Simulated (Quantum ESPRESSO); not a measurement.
Records of electronic-structure calculations.

## Magnetic state of EuZnGe from several starts

It takes space group P6_3/mmc (No. 194, hexagonal). The conventional cell has a = 4.280 Å, b = 4.280 Å, c = 8.662 Å, α = 90.00°, β = 90.00°, γ = 120.00°. Nearest to Eu lie 6 Zn at 3.29 Å and 6 Ge at 3.29 Å. Nearest to Zn lie 3 Ge at 2.47 Å and 6 Eu at 3.29 Å. Nearest to Ge lie 3 Zn at 2.47 Å and 6 Eu at 3.29 Å. Farther neighbours are not listed.

```
CELL_PARAMETERS angstrom
4.28011 0.00000 0.00000
-2.14005 3.70668 0.00000
0.00000 0.00000 8.66232
ATOMIC_POSITIONS crystal
Eu 0.00000 0.00000 0.50000
Eu 0.00000 0.00000 0.00000
Zn 0.66667 0.33333 0.75000
Zn 0.33333 0.66667 0.25000
Ge 0.66667 0.33333 0.25000
Ge 0.33333 0.66667 0.75000
```

| Quantity | Value |
| --- | --- |
| method | PBE with U = 6 eV on Eu f (atomic projectors); plane waves with SSSP 1.3 efficiency PBE potentials, no spin-orbit coupling (and 1 further level or step) |
| program | Quantum ESPRESSO 7.5 |
| settings of one run | SSSP 1.3 efficiency PBE, cutoff 680.28 eV, 8×8×4 k-mesh, 71 bands, fermi-dirac occupations, smearing width 0.05 eV, collinear spin, SCF threshold 1.20e-8, Hubbard form dudarev, Hubbard projectors atomic, mesh matched on, starting moments 7 7 0 0 0 0 μB |
| cost | 4 runs, 38 min in all on 4 MPI ranks of Arm Neoverse V1, shared host (the runs of this entry) |
| notes | The run is spin-polarised, with a total moment of 14.10 μB a cell (absolute 14.43). Known weakness: open f shell state may not be lowest. |
| lowest state found | ferromagnetic (from ferro ++) |
| largest site moment | 6.91 μB |
| next state with moments | antiferromagnetic, 6.44 meV a seeded atom higher |

This is the lowest of 2 collinear or spinless starts, no proof of the ground state. 1 further start did not converge. The 4f shell is half filled, so the spin-only picture is fair.

[Logs and program files are shortened in this print: banners, set-up blocks, solver, clock and traceback lines can be left out without a mark of their own.]

[Logs are printed without paths, hosts, clocks, repeated set-up lines and the standing remarks that a program may print on its own settings, such as how far it seeks lower states.]

[Hosts, paths, dates, database ids (printed as entryN), source tags and the programs' standing remarks are cut or masked in the printed files.]

[Where a cell is said to come from a database of computed structures, the database is the Materials Project.]
